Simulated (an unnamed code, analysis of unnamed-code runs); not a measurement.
# BaSnF6 (R-3), nudged elastic band: F_i by the interstitialcy path (q = 0)

How high is the barrier when F changes place in BaSnF6 (R-3)? The case: F_i by the interstitialcy path, charge 0, in a cell of 64 host atoms with 1 F put in.

Method: plane-wave PAW DFT, PBEsol; nudged elastic band between two relaxed defect structures, in the unnamed code.

## 1. The starting structure

The cell holds 65 atoms: 8 Ba, 8 Sn and 49 F. Cell: a = 9.874 Å, b = 9.874 Å, c = 9.874 Å, α = 97.5°, β = 97.5°, γ = 97.5°. It derives from BaSnF6 (space group R-3). Nearest the centre at fractional (0.327, 0.223, 0.058): F65 at 0.98 Å, F4 at 1.05 Å, Sn2 at 2.13 Å, F13 at 2.14 Å, F7 at 2.25 Å, F14 at 2.43 Å, F40 at 2.52 Å, F8 at 2.70 Å.

The cell's shortest repeat is 9.9 Å.

## 2. Relaxation of the start point, charge 0

A barrier is counted from a minimum, so both ends are relaxed first. Small random displacements break the symmetry of the ideal sites, so that the defect can distort if it gains by it. The cell holds an odd number of electrons, so the run is spin-polarised with the moment held at 1 μB.

Input file q0_M1.start/input.yaml:

```yaml
crystal:
  lattice:
    - [7.42103037, 4.28453385, 4.90544117]
    - [-7.42103037, 4.28453385, 4.90544117]
    - [0.0, -8.5690678, 4.90544108]
  atoms:
    - { symbol: Ba, position: [0.0, 0.0, 0.0] }
    - { symbol: Sn, position: [0.25, 0.25, 0.25] }
    - { symbol: F, position: [0.12931009, 0.08510927, 0.28427488] }
    - { symbol: F, position: [0.28427488, 0.12931009, 0.08510927] }
    - { symbol: F, position: [0.41489073, 0.21572512, 0.37068991] }
    - { symbol: F, position: [0.21572512, 0.37068991, 0.41489073] }
    - { symbol: F, position: [0.37068991, 0.41489073, 0.21572512] }
    - { symbol: F, position: [0.08510927, 0.28427488, 0.12931009] }
    - { symbol: Ba, position: [0.0, 0.0, 0.5] }
    - { symbol: Sn, position: [0.25, 0.25, 0.75] }
    - { symbol: F, position: [0.12931009, 0.08510927, 0.78427488] }
    - { symbol: F, position: [0.28427488, 0.12931009, 0.58510927] }
    - { symbol: F, position: [0.41489073, 0.21572512, 0.87068991] }
    - { symbol: F, position: [0.21572512, 0.37068991, 0.91489073] }
    - { symbol: F, position: [0.37068991, 0.41489073, 0.71572512] }
    - { symbol: F, position: [0.08510927, 0.28427488, 0.62931009] }
    - { symbol: Ba, position: [0.0, 0.5, 0.0] }
    - { symbol: Sn, position: [0.25, 0.75, 0.25] }
    - { symbol: F, position: [0.12931009, 0.58510927, 0.28427488] }
    - { symbol: F, position: [0.28427488, 0.62931009, 0.08510927] }
    - { symbol: F, position: [0.41489073, 0.71572512, 0.37068991] }
    - { symbol: F, position: [0.21572512, 0.87068991, 0.41489073] }
    - { symbol: F, position: [0.37068991, 0.91489073, 0.21572512] }
    - { symbol: F, position: [0.08510927, 0.78427488, 0.12931009] }
    - { symbol: Ba, position: [0.0, 0.5, 0.5] }
    - { symbol: Sn, position: [0.25, 0.75, 0.75] }
    - { symbol: F, position: [0.12931009, 0.58510927, 0.78427488] }
    - { symbol: F, position: [0.28427488, 0.62931009, 0.58510927] }
    - { symbol: F, position: [0.41489073, 0.71572512, 0.87068991] }
    - { symbol: F, position: [0.21572512, 0.87068991, 0.91489073] }
    - { symbol: F, position: [0.37068991, 0.91489073, 0.71572512] }
    - { symbol: F, position: [0.08510927, 0.78427488, 0.62931009] }
    - { symbol: Ba, position: [0.5, 0.0, 0.0] }
    - { symbol: Sn, position: [0.75, 0.25, 0.25] }
    - { symbol: F, position: [0.62931009, 0.08510927, 0.28427488] }
    - { symbol: F, position: [0.78427488, 0.12931009, 0.08510927] }
    - { symbol: F, position: [0.91489073, 0.21572512, 0.37068991] }
    - { symbol: F, position: [0.71572512, 0.37068991, 0.41489073] }
    - { symbol: F, position: [0.87068991, 0.41489073, 0.21572512] }
    - { symbol: F, position: [0.58510927, 0.28427488, 0.12931009] }
    - { symbol: Ba, position: [0.5, 0.0, 0.5] }
    - { symbol: Sn, position: [0.75, 0.25, 0.75] }
    - { symbol: F, position: [0.62931009, 0.08510927, 0.78427488] }
    - { symbol: F, position: [0.78427488, 0.12931009, 0.58510927] }
    - { symbol: F, position: [0.91489073, 0.21572512, 0.87068991] }
    - { symbol: F, position: [0.71572512, 0.37068991, 0.91489073] }
    - { symbol: F, position: [0.87068991, 0.41489073, 0.71572512] }
    - { symbol: F, position: [0.58510927, 0.28427488, 0.62931009] }
    - { symbol: Ba, position: [0.5, 0.5, 0.0] }
    - { symbol: Sn, position: [0.75, 0.75, 0.25] }
    - { symbol: F, position: [0.62931009, 0.58510927, 0.28427488] }
    - { symbol: F, position: [0.78427488, 0.62931009, 0.08510927] }
    - { symbol: F, position: [0.91489073, 0.71572512, 0.37068991] }
    - { symbol: F, position: [0.71572512, 0.87068991, 0.41489073] }
    - { symbol: F, position: [0.87068991, 0.91489073, 0.21572512] }
    - { symbol: F, position: [0.58510927, 0.78427488, 0.12931009] }
    - { symbol: Ba, position: [0.5, 0.5, 0.5] }
    - { symbol: Sn, position: [0.75, 0.75, 0.75] }
    - { symbol: F, position: [0.62931009, 0.58510927, 0.78427488] }
    - { symbol: F, position: [0.78427488, 0.62931009, 0.58510927] }
    - { symbol: F, position: [0.91489073, 0.71572512, 0.87068991] }
    - { symbol: F, position: [0.71572512, 0.87068991, 0.91489073] }
    - { symbol: F, position: [0.87068991, 0.91489073, 0.71572512] }
    - { symbol: F, position: [0.58510927, 0.78427488, 0.62931009] }
    - { symbol: F, position: [0.369532, 0.310699, 0.035007] }
basis:
  ecutwfc: 420
  xc_grid: 2
hamiltonian:
  xc: pbesol
kpoints:
  mp_grid: { grid: [1, 1, 1], shift: [0.25, 0.25, 0.25] }
magnetization:
  spin_polarized: true
  initial_magnetization: 1
  spin_locking: { lock_magnetization: hard }
scf:
  occupations: { method: fixed }
  max_iter: 120
output:
  forces: true
relax:
  f_tol: 0.02
  max_steps: 70
  random_displacement: { amplitude: 0.03, seed: 917 }
```

The run is started by

```
$ dft run input.yaml --threads 32 --pin off --max-ram 84787MiB --backend cuda --events-out ev --progress --plain --runs-dir out --max-vram 78GiB
```

The program printed:

```text
[...]
Engine: dft, aarch64-unknown-linux-gnu
[...]
Pseudopotential: Ba, paw, valence charge 10, recommended cutoff 420 eV (normal), Ba.paw
Pseudopotential: Sn, paw, valence charge 14, recommended cutoff 420 eV (normal), Sn.paw
Pseudopotential: F, paw, valence charge 7, recommended cutoff 420 eV (normal), F.paw
Functional definition: PBEsol
[...]
Crystal: 65 atoms, lattice volume = 935.830 Å³
Basis set: ecut = 420 eV, 18341 PW (Γ), exchange–correlation on 144×144×144 points (8 copies of the dense FFT grid, shifted against one another)
Bands: 333, of which v1, the nominal top of the filled ones, is band 268 counted from 1 (267 counted from 0)
[...]
k-points: 1
[...]
spin=Collinear: Resta preconditioning applied to the charge; magnetization (m = ρ↑ − ρ↓) channel mixes plain (no charge-response kernel on spin).
SCF iter   2: F=—  HF=-133791.445194 eV  |F-HF|=—  |Δ(HF+E_count)|=    2.36e1  Δρ=2.84e-2 (↑2.61e-2 ↓2.84e-2)  dr2=3.07e1  dr2_m=6.20e-1  M=1.000 μB ∫|m|=1.186 μB  β_m=0.43  ethr=3.10e-3  ⟨swp⟩=4.0  H [...]
[...]
SCF iter  11: F=-133778.219056 eV  HF=-133778.219056 eV  |F-HF|=4.94e-7  |Δ(HF+E_count)|=   6.84e-6  Δρ=1.15e-5 (↑1.15e-5 ↓1.15e-5)  dr2=3.37e-6  dr2_m=1.44e-8  M=1.000 μB ∫|m|=1.099 μB  ethr=1.87e-9  [...]
SCF 1 converged in 11 iterations: F = -133778.219056 eV  dr2 = 3.37e-6
[...]
relax step   1: F+E_penalty+E_count = -133778.21905648 eV  Δ(F+E_penalty+E_count) = +0.000e0 eV  max|allowed force component| = 2.123e0 eV/Å  Δτ_max = 0.0000 Å  (11 SCF iters, dr2 threshold 1.00e-5 eV [...]
[...]
SCF 2 converged in 7 iterations: F = -133779.682577 eV  dr2 = 2.10e-5
[...]
SCF 9 converged in 7 iterations: F = -133780.293578 eV  dr2 = 2.32e-5
[...]
SCF 13 converged in 8 iterations: F = -133780.326681 eV  dr2 = 5.42e-8
[...]
SCF converged after 8 iterations
[...]
```

Elapsed: 9.8 s, on 1 × NVIDIA GB200 with 32 threads of Arm Neoverse V2, shared host; peak memory 1.4 GiB; 41 s of CPU time.

Relaxation path:

```
step  energy less that of the first step (eV)  largest force component (eV/Å)
   1                                   0.0000                          2.1233
   2                                  -1.4635                          0.8019
   3                                  -1.7436                          0.3182
   4                                  -1.8582                          0.2335
   5                                  -1.9171                          0.2851
   6                                  -1.9556                          0.2359
   7                                  -2.0377                          0.1826
   8                                  -2.0483                          0.6736
   9                                  -2.0745                          0.3891
  10                                  -2.1015                          0.0925
  11                                  -2.1047                          0.0679
  12                                  -2.1070                          0.0235
  13                                  -2.1076                          0.0189
```

The atoms that moved most (Å, from the sites as typed, ahead of the random displacement):

```
atom      dx      dy      dz  length
  F7  -0.638  -0.484   0.360   0.878
 F65  -0.247  -0.595   0.550   0.847
  F6  -0.004  -0.233  -0.204   0.310
  F4   0.066  -0.226  -0.163   0.286
 F40   0.128   0.165  -0.012   0.209
Ba49   0.021   0.196   0.016   0.198
 F14  -0.118   0.065  -0.128   0.186
  F5  -0.082   0.113   0.041   0.145
```

Neighbours of F65 at the end:

```
atom  distance (Å)
  F7         1.944
 Sn2         2.108
  F4         2.377
 F40         2.445
 F14         2.602
Ba49         2.614
 F13         2.693
  F8         2.796
  F5         2.815
```

Numbers from this step:

```
free energy                                                                                       : -133780.3267 eV
total moment                                                                                      : 1 μB
integral of the absolute spin density                                                             : 1.107 μB
spin contamination                                                                                : 0.002123
r.m.s. move of the farther half of the atoms                                                      : 0.04923 Å
largest move from the ideal geometry of this structure, a common shift of the far atoms taken out : 0.9045 Å
```

The relaxation gained 2.108 eV and ended with a largest force component of 0.019 eV/Å.

## 3. Relaxation of the end point, charge 0

The end point is relaxed in the same cell and settings, so that the two energies compare. Atoms more than 3.2 Å from the middle of the hop start where the first relaxation left them, the nearer ones on or close to their ideal places, with small random displacements.

Input file q0_M1.end/input.yaml:

```yaml
crystal:
  lattice:
    - [7.42103037, 4.28453385, 4.90544117]
    - [-7.42103037, 4.28453385, 4.90544117]
    - [0.0, -8.5690678, 4.90544108]
  atoms:
    - { symbol: Ba, position: [0.00022283, -0.00340832, 0.00163329] }
    - { symbol: Sn, position: [0.25, 0.25, 0.25] }
[... 1 atom line left out ...]
    - { symbol: F, position: [0.1893, -0.035, 0.1305] }
    - { symbol: F, position: [0.41489073, 0.21572512, 0.37068991] }
[... 1 atom line left out ...]
    - { symbol: F, position: [0.37068991, 0.41489073, 0.21572512] }
    - { symbol: F, position: [0.08510927, 0.28427488, 0.12931009] }
[... 1 atom line left out ...]
    - { symbol: Sn, position: [0.25, 0.25, 0.75] }
    - { symbol: F, position: [0.12931009, 0.08510927, 0.78427488] }
[... 1 atom line left out ...]
    - { symbol: F, position: [0.41489073, 0.21572512, 0.87068991] }
    - { symbol: F, position: [0.21572512, 0.37068991, 0.91489073] }
[... 18 atom lines left out ...]
    - { symbol: Ba, position: [0.5, 0.0, 0.0] }
[... 6 atom lines left out ...]
    - { symbol: F, position: [0.58510927, 0.28427488, 0.12931009] }
[... 24 atom lines left out ...]
    - { symbol: F, position: [0.284689, 0.135119, 0.08194] }
basis:
  ecutwfc: 420
  xc_grid: 2
hamiltonian:
  xc: pbesol
kpoints:
  mp_grid: { grid: [1, 1, 1], shift: [0.25, 0.25, 0.25] }
magnetization:
  spin_polarized: true
  initial_magnetization: 1
  spin_locking: { lock_magnetization: hard }
scf:
  occupations: { method: fixed }
  max_iter: 120
output:
  forces: true
relax:
  f_tol: 0.02
  max_steps: 70
  random_displacement: { amplitude: 0.01, seed: 917 }
```

The program printed:

```text
[... repeated set-up lines and file paths are left out, and long positions are rounded to six places ...]
[...]
Crystal: 65 atoms, lattice volume = 935.830 Å³
Basis set: ecut = 420 eV, 18341 PW (Γ), exchange–correlation on 144×144×144 points (8 copies of the dense FFT grid, shifted against one another)
Bands: 333, of which v1, the nominal top of the filled ones, is band 268 counted from 1 (267 counted from 0)
[...]
k-points: 1
[...]
SCF 1 converged in 11 iterations: F = -133778.398256 eV  dr2 = 3.08e-6
[...]
relax step   1: F+E_penalty+E_count = -133778.39825633 eV  Δ(F+E_penalty+E_count) = +0.000e0 eV  max|allowed force component| = 2.030e0 eV/Å  Δτ_max = 0.0000 Å  (11 SCF iters, dr2 threshold 1.00e-5 eV [...]
[...]
relax step   9: F+E_penalty+E_count = -133780.32391671 eV  Δ(F+E_penalty+E_count) = -4.201e-3 eV  max|allowed force component| = 5.414e-2 eV/Å  Δτ_max = 0.0251 Å  (7 SCF iters, dr2 threshold 3.71e-6 e [...]
[...]
relax step  15: F+E_penalty+E_count = -133780.32699754 eV  Δ(F+E_penalty+E_count) = -5.492e-8 eV  max|allowed force component| = 1.319e-2 eV/Å  Δτ_max = 0.0000 Å  (2 SCF iters, accepted)
[...]
SCF 17 converged in 8 iterations: F = -133780.327259 eV  dr2 = 4.25e-8
[...]
```

Wall time 9.7 s (1 × NVIDIA GB200 with 32 threads); peak memory 1.5 GiB; 45 s of CPU time.

Step by step:

```
step  energy less that of the first step (eV)  largest force component (eV/Å)
   1                                   0.0000                          2.0299
   2                                  -1.2393                          0.7713
   3                                  -1.6210                          0.3002
   4                                  -1.7846                          0.2293
   5                                  -1.8377                          0.2200
   6                                  -1.8953                          0.2917
   7                                  -1.9123                          0.1491
   8                                  -1.9215                          0.1192
   9                                  -1.9257                          0.0541
  10                                  -1.9276                          0.0176
  11                                  -1.9276                          0.0177
  12                                  -1.9282                          0.0234
  13                                  -1.9285                          0.0231
  14                                  -1.9287                          0.0132
  15                                  -1.9287                          0.0132
  16                                  -1.9289                          0.0110
  17                                  -1.9290                          0.0165
```

The atoms that moved most (Å, from the sites as typed, ahead of the random displacement):

```
atom      dx      dy      dz  length
 F24   0.083  -0.872  -0.375   0.953
  F4   0.415  -0.512  -0.614   0.901
 F19   0.303  -0.108   0.211   0.384
  F6   0.085   0.227   0.274   0.366
 Ba1  -0.190   0.141  -0.004   0.236
 F30  -0.116   0.195   0.041   0.231
 F23   0.173  -0.046   0.124   0.217
 F20  -0.163  -0.019  -0.077   0.181
```

Neighbours of F65 at the end:

```
atom  distance (Å)
 Sn2         1.985
  F8         2.683
  F3         2.740
  F4         2.741
Ba33         2.784
 F30         2.784
 F13         2.814
  F5         2.863
```

Numbers from this step:

| Property | Result |
| --- | --- |
| free energy | -133780.3273 eV |
| total moment | 1 μB |
| integral of the absolute spin density | 1.107 μB |
| spin contamination | 0.002107 |
| r.m.s. move of the farther half of the atoms | 0.1730 Å |
| largest move from the ideal geometry of this structure, a common shift of the far atoms taken out | 0.9440 Å |

The relaxation gained 1.929 eV and ended with a largest force component of 0.017 eV/Å. The end lies within 1 meV of the start.

(Continued in part 2 of 3.)

[Logs are printed without paths, hosts, clocks, repeated set-up lines and the standing remarks that a program may print on its own settings, such as how far it seeks lower states.]

[Hosts, paths, dates, database ids (printed as entryN), source tags and the programs' standing remarks are cut or masked in the printed files.]
